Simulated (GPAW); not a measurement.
An input for GPAW 26.7.0 (CuCl (Nantokite)):

```python
import json
import numpy as np
from gpaw.mpi import world
from gpaw.response.g0w0 import G0W0

gw = G0W0('full.gpw',
    filename='gw',
    kpts=[0],
    bands=(7, 11),
    ecut=175,
    nbands=207,
    integrate_gamma='WS',
    frequencies={'type': 'nonlinear', 'domega0': 0.1, 'omega2': 15.0},
    eta=0.1,
    nblocksmax=True)
gw.calculate()
res = {mode: {k: v for k, v in r.items() if k != 'sigma_eskwn'}
       for mode, r in gw.all_results.items()}

if world.rank == 0:
    with open('result.json', 'w') as f:
        json.dump(res, f, default=lambda x: x.tolist())
```

The database entry behind the starting cell differs from later determinations by our own check (0.1 to 0.3 % short, probably kX units), so it need not match the best structure at ambient conditions.

```sh
mpirun -n 4 gpaw python run.py
```

The stored states that it reads are on a 6×6×6 mesh. Symmetry: F-43m, No. 216, cubic system. The conventional cell has a = 5.406 Å, b = 5.406 Å, c = 5.406 Å, α = 90.00°, β = 90.00°, γ = 90.00°. Nearest to Cu lie 4 Cl at 2.34 Å. Nearest to Cl lie 4 Cu at 2.34 Å. Farther neighbours and most contacts between anions are not listed.

Question: Estimate wall time and host memory on 4 MPI ranks of Arm Neoverse V1, shared host.

It took 5.8 min; on shared hardware allow 2.9 min to 12 min. Peak host memory was 2.1 GiB.

The screening grows as filled bands × empty bands × pairs of k points, times the square of the screening basis for the matrix.

[Paths, hosts, dates, memory and timing lines, banners, echoed tables and standing remarks are left out of the program output.]

[Logs are printed without paths, hosts, clocks, repeated set-up lines and the standing remarks that a program may print on its own settings, such as how far it seeks lower states.]

[Runs of the session that timed out or met a known fault of the program may be left out.]

[Hosts, paths, dates, database ids (printed as entryN), source tags and the programs' standing remarks are cut or masked in the printed files.]
